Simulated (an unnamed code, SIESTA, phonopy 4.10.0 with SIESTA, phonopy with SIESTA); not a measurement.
# ZrO2 (Cubic zirconia): what a setting does to phonons from forces, part 3 of 3

Wanted: convergence of finite-displacement phonons of ZrO2 (Cubic zirconia).

unnamed code; DFT PBE, scalar-relativistic, plane waves, PAW (first level; the others are named where they enter).

So far, highest optical zone-centre mode (no LO-TO term) (cm⁻¹): step 5 (reference phonons by linear response, PBE) 549; step 7 (force constants by phonopy, cutoff 600 Ry) 570; step 10 (from forces to phonons, cutoff 80 Ry) 1148; step 13 (from forces to phonons, cutoff 150 Ry) 531.

The database entry behind the starting cell differs from later determinations by our own check (about 0.5 % short), so it need not match the best structure at ambient conditions.

## (16) From forces to phonons, cutoff 250 Ry

Level of this step: DFT PBE, numerical atomic orbitals (DZP), PseudoDojo norm-conserving pseudopotentials converted to PSML (phonopy 4.10.0 with SIESTA).

File phonons.py:

```python
import numpy as np
import phonopy

ph = phonopy.load('phonopy_disp.yaml', produce_fc=False, is_nac=False)
f = np.load('forces.npy')
ph.forces = f - f.mean(axis=1, keepdims=True)
ph.produce_force_constants()
ph.symmetrize_force_constants()
ph.run_qpoints([[0, 0, 0]])
print('THz', np.round(ph.qpoints.frequencies[0], 3))
ph.set_irreps([0, 0, 0], degeneracy_tolerance=0.05)
ph.show_irreps()
```

On the command line:

```console
$ python phonons.py
```

Output:

```text
THz [-0.     0.     0.     7.675  7.675  7.675 17.135 17.135 17.135]

-------------------------------
  Irreducible representations
-------------------------------
q-point: [0. 0. 0.]
Point group: m-3m
Point group at q-point: m-3m

Original rotation matrices:

     1         2         3         4         5         6
 --------  --------  --------  --------  --------  --------
  1  0  0  -1  0  0   1  1  1  -1 -1 -1   0  1  0   0 -1  0
  0  1  0   0 -1  0   0  0 -1   0  0  1   1  0  0  -1  0  0
  0  0  1   0  0 -1  -1  0  0   1  0  0  -1 -1 -1   1  1  1

     7         8         9        10        11        12
 --------  --------  --------  --------  --------  --------
[...]
13        14        15        16        17        18
 --------  --------  --------  --------  --------  --------
[...]
37        38        39        40        41        42
[...]
43        44        45        46        47        48
[...]
Transformation matrix:

-0.500  0.000 -0.500
 0.000  0.500  0.500
 0.500  0.500  0.000

[...]
C4        S4       C4^2       sgh       C2        sgd
[...]
C4^2       sgh       C2        sgd       C3        S6
[...]
C2        sgd       C3        S6        C4        S4
[...]
C3        S6        C2        sgd       C3        S6
[...]
C4        S4        C3        S6        C4        S4
[...]
C3        S6        C2        sgd       C3        S6
 --------  --------  --------  --------  --------  --------
[...]
C2        sgd       C3        S6        C4        S4
 --------  --------  --------  --------  --------  --------
[...]
0  0 -1   0  0  1   0  0 -1   0  0  1   0  0 -1   0  0  1
  0 -1  0   0  1  0  -1  0  0   1  0  0   0  1  0   0 -1  0

Character table:

  1 (  -0.000): T1u
    ( 3,   0.0) ( 3, 180.0) ( 1,   0.0) ( 1, 180.0) ( 1, 180.0) ( 1,   0.0)
    ( 1,   0.0) ( 1, 180.0) ( 1, 180.0) ( 1,   0.0) ( 1, 180.0) ( 1,   0.0)
    ( 1, 180.0) ( 1,   0.0) ( 1, 180.0) ( 1,   0.0) ( 0,   0.0) ( 0,   0.0)
[...]
4 (   7.675): T1u
[...]
7 (  17.135): T2g
[...]
( 0,   0.0) ( 0,   0.0) ( 1,   0.0) ( 1,   0.0) ( 0,   0.0) ( 0,   0.0)
    ( 1,   0.0) ( 1,   0.0) ( 0,   0.0) ( 0,   0.0) ( 1, 180.0) ( 1, 180.0)
```

The highest optical mode goes from 549 cm⁻¹ in the first run to 572 cm⁻¹ in the same cell.

## (17) The two compared: unnamed-code PBE and SIESTA PBE DZP, grid 250 Ry

Worked out from the results:

```yaml
root_mean_square_difference: 30.41 cm⁻¹
largest_difference: 36.4 cm⁻¹
```

Optical modes, paired by symmetry label. Frequencies side by side, by row:

| q (reciprocal lattice) | mode | unnamed-code PBE (cm⁻¹) | SIESTA PBE DZP, grid 250 Ry (cm⁻¹) |
| --- | --- | --- | --- |
| 0 0 0 | 4 | 219.6 | 256 |
| 0 0 0 | 5 | 219.6 | 256 |
| 0 0 0 | 6 | 219.6 | 256 |
| 0 0 0 | 7 | 548.7 | 571.6 |
| 0 0 0 | 8 | 548.7 | 571.6 |
| 0 0 0 | 9 | 548.7 | 571.6 |

The largest difference on the solved modes is 36.4 cm⁻¹, 6.6 % of the first level's highest frequency, on a mode that goes from 220 to 256 cm⁻¹.

## (18) Displaced cells, cutoff 400 Ry

File forces.py:

```python
import os
import numpy as np
from ase.io import read, write
from ase.units import Rydberg
from ase.calculators.siesta import Siesta
from ase.calculators.siesta.parameters import Species
from glob import glob

def calculator(label):
    return Siesta(label='siesta', directory=label, command='mpirun -n 2 siesta < PREFIX.fdf > PREFIX.out', xc='PBE', basis_set='DZP',
                  energy_shift=0.005 * Rydberg, mesh_cutoff=400 * Rydberg, spin='non-polarized', pseudo_path=os.path.abspath('pseudo'), symlink_pseudos=True,
                  species=[Species(symbol=e, basis_set='DZP', pseudopotential=e + '.psml') for e in ['Zr', 'O']],
                  fdf_arguments={'kgrid.MonkhorstPack': ['8 0 0 0.0', '0 8 0 0.0', '0 0 8 0.0'], 'SCF.DM.Tolerance': 1e-6, 'MaxSCFIterations': 200, 'SCF.MustConverge': True,
                                 'ElectronicTemperature': '0.01 eV', 'SCF.Mixer.Weight': 0.2, 'SCF.Mixer.History': 8, 'Diag.ParallelOverK': True})

forces = []
for name in sorted(glob('POSCAR-*')):
    atoms = read(name, format='vasp')
    atoms.calc = calculator(name.replace('POSCAR', 'disp'))
    forces.append(atoms.get_forces())
    print(name, 'energy', round(atoms.get_potential_energy(), 6), 'eV  largest force', round(float(abs(forces[-1]).max()), 5), 'eV/A', flush=True)
np.save('forces.npy', np.array(forces))
```

File POSCAR:

```
Zr O 
 1.0000000000000000
    -2.5579041824000002    0.0000000000000000    2.5579041824000002
     0.0000000000000000    2.5579041824000002    2.5579041824000002
    -2.5579041824000002    2.5579041824000002    0.0000000000000000
 Zr  O  
   1   2
Direct
 -0.0000000000000000  0.0000000000000000 -0.0000000000000000
  0.7500000000000000  0.7500000000000000  0.7500000000000000
  0.2500000000000000  0.2500000000000000  0.2500000000000000
```

File displace.py:

```python
import phonopy
from phonopy.interface.calculator import read_crystal_structure, write_supercells_with_displacements

cell, info = read_crystal_structure('POSCAR', interface_mode='vasp')
ph = phonopy.Phonopy(cell, supercell_matrix=[1, 1, 1], primitive_matrix='P')
ph.generate_displacements(distance=0.02)
write_supercells_with_displacements('vasp', ph.supercell, ph.supercells_with_displacements)
ph.save('phonopy_disp.yaml')
print(len(ph.supercells_with_displacements), 'displaced supercells of', len(ph.supercell), 'atoms')
```

On the command line:

```console
$ python displace.py
$ python forces.py
```

Output:

```text
POSCAR-001 energy -2282.118391 eV  largest force 0.08796 eV/A
POSCAR-002 energy -2282.117285 eV  largest force 0.16458 eV/A
```

Hardware: 2 MPI ranks of Arm Neoverse N1, shared host.

The largest force components lie between 0.088 and 0.16 eV/Å.

## (19) From forces to phonons, cutoff 400 Ry

phonons.py is that of step 16.

On the command line:

```console
$ python phonons.py
```

Output:

```text
THz [ 0.     0.     0.     8.063  8.063  8.063 17.292 17.292 17.292]

-------------------------------
  Irreducible representations
-------------------------------
q-point: [0. 0. 0.]
Point group: m-3m
Point group at q-point: m-3m

Original rotation matrices:

     1         2         3         4         5         6
 --------  --------  --------  --------  --------  --------
  1  0  0  -1  0  0   1  1  1  -1 -1 -1   0  1  0   0 -1  0
  0  1  0   0 -1  0   0  0 -1   0  0  1   1  0  0  -1  0  0
  0  0  1   0  0 -1  -1  0  0   1  0  0  -1 -1 -1   1  1  1

     7         8         9        10        11        12
 --------  --------  --------  --------  --------  --------
[...]
13        14        15        16        17        18
 --------  --------  --------  --------  --------  --------
[...]
37        38        39        40        41        42
[...]
43        44        45        46        47        48
[...]
Transformation matrix:

-0.500  0.000 -0.500
 0.000  0.500  0.500
 0.500  0.500  0.000

[...]
C4        S4       C4^2       sgh       C2        sgd
[...]
C4^2       sgh       C2        sgd       C3        S6
[...]
C2        sgd       C3        S6        C4        S4
[...]
C3        S6        C2        sgd       C3        S6
[...]
C4        S4        C3        S6        C4        S4
[...]
C3        S6        C2        sgd       C3        S6
 --------  --------  --------  --------  --------  --------
[...]
C2        sgd       C3        S6        C4        S4
 --------  --------  --------  --------  --------  --------
[...]
0  0 -1   0  0  1   0  0 -1   0  0  1   0  0 -1   0  0  1
  0 -1  0   0  1  0  -1  0  0   1  0  0   0  1  0   0 -1  0

Character table:

  1 (  -0.000): T1u
    ( 3,   0.0) ( 3, 180.0) ( 1,   0.0) ( 1, 180.0) ( 1, 180.0) ( 1,   0.0)
    ( 1,   0.0) ( 1, 180.0) ( 1, 180.0) ( 1,   0.0) ( 1, 180.0) ( 1,   0.0)
    ( 1, 180.0) ( 1,   0.0) ( 1, 180.0) ( 1,   0.0) ( 0,   0.0) ( 0,   0.0)
[...]
4 (   8.063): T1u
[...]
7 (  17.292): T2g
[...]
( 0,   0.0) ( 0,   0.0) ( 1,   0.0) ( 1,   0.0) ( 0,   0.0) ( 0,   0.0)
    ( 1,   0.0) ( 1,   0.0) ( 0,   0.0) ( 0,   0.0) ( 1, 180.0) ( 1, 180.0)
```

The highest optical mode goes from 549 cm⁻¹ in the first run to 577 cm⁻¹ in the same cell.

## (20) Side by side: unnamed-code PBE and SIESTA PBE DZP, grid 400 Ry

Worked out from the results:

```
root-mean-square difference : 40.19 cm⁻¹
largest difference          : 49.4 cm⁻¹
```

Optical modes, paired by symmetry label. Frequencies side by side, by row:

| q (reciprocal lattice) | mode | unnamed-code PBE (cm⁻¹) | SIESTA PBE DZP, grid 400 Ry (cm⁻¹) |
| --- | --- | --- | --- |
| 0 0 0 | 4 | 219.6 | 269 |
| 0 0 0 | 5 | 219.6 | 269 |
| 0 0 0 | 6 | 219.6 | 269 |
| 0 0 0 | 7 | 548.7 | 576.8 |
| 0 0 0 | 8 | 548.7 | 576.8 |
| 0 0 0 | 9 | 548.7 | 576.8 |

The largest difference on the solved modes is 49.4 cm⁻¹, 9.0 % of the first level's highest frequency, on a mode that goes from 220 to 269 cm⁻¹.

## (21) All levels side by side

Results are set side by side.

Optical modes at the zone centre, no LO-TO term; the CPU times of displaced-cell rows hold their relaxation where they had one. Levels:

| level | volume (Å³/atom) | highest (cm⁻¹) | median (cm⁻¹) | lowest optical (cm⁻¹) | imaginary modes | CPU time (s) |
| --- | --- | --- | --- | --- | --- | --- |
| unnamed-code PBE | 11.16 | 548.7 | 384.2 | 219.6 | 0 | 45.4 |
| SIESTA PBE DZP, grid 600 Ry | 11.16 | 569.6 | 418.5 | 267.4 | 0 | – |
| SIESTA PBE DZP, grid 80 Ry | 11.16 | 1148 | 806.1 | 463.9 | 0 | – |
| SIESTA PBE DZP, grid 150 Ry | 11.16 | 531 | 393.3 | 255.6 | 0 | – |
| SIESTA PBE DZP, grid 250 Ry | 11.16 | 571.6 | 413.8 | 256 | 0 | – |
| SIESTA PBE DZP, grid 400 Ry | 11.16 | 576.8 | 422.9 | 269 | 0 | – |

The highest mode spans 531.0 to 1148.4 cm⁻¹ over the rows.

## (22) What came out

| Property | Result |
| --- | --- |
| space group after relaxation | Fm-3m |
| volume per atom | 11.2 Å³ |
| gap on the k-mesh | 3.32 eV |
| highest and lowest optical mode, unnamed-code PBE | 549 and 220 cm⁻¹ |
| highest and lowest optical mode, SIESTA PBE DZP, grid 600 Ry | 570 and 267 cm⁻¹ |
| highest and lowest optical mode, SIESTA PBE DZP, grid 80 Ry | 1148 and 464 cm⁻¹ |
| highest and lowest optical mode, SIESTA PBE DZP, grid 150 Ry | 531 and 256 cm⁻¹ |
| highest and lowest optical mode, SIESTA PBE DZP, grid 250 Ry | 572 and 256 cm⁻¹ |
| highest and lowest optical mode, SIESTA PBE DZP, grid 400 Ry | 577 and 269 cm⁻¹ |
| highest optical zone-centre mode (no LO-TO term) (first level) | 548.7 cm⁻¹ |

**Reading.** No other member holds the modes within 5 cm⁻¹ of grid 600 Ry; the nearest moves one by 7.2 cm⁻¹, so the series doesn't show convergence. Against the linear-response reference grid 600 Ry misses by 6.7 % of its highest frequency (root mean square), an offset that the series doesn't resolve (program, basis, potentials). With unnamed-code PBE the optical modes of ZrO2 (Cubic zirconia) at the zone centre run from 220 to 549 cm⁻¹, so it is stable at Γ. Without the LO-TO term the highest polar mode is the transverse one. No row of the table has an imaginary mode at the zone centre; other wavevectors were not solved. All members share one cell. These are harmonic frequencies at zero temperature: anharmonic shifts and linewidths and thermal expansion are left out.

[Host names and launcher messages were left out of these logs when they were recorded.]

[Logs are printed without paths, hosts, clocks, repeated set-up lines and the standing remarks that a program may print on its own settings, such as how far it seeks lower states.]

[Hosts, paths, dates, database ids (printed as entryN), source tags and the programs' standing remarks are cut or masked in the printed files.]
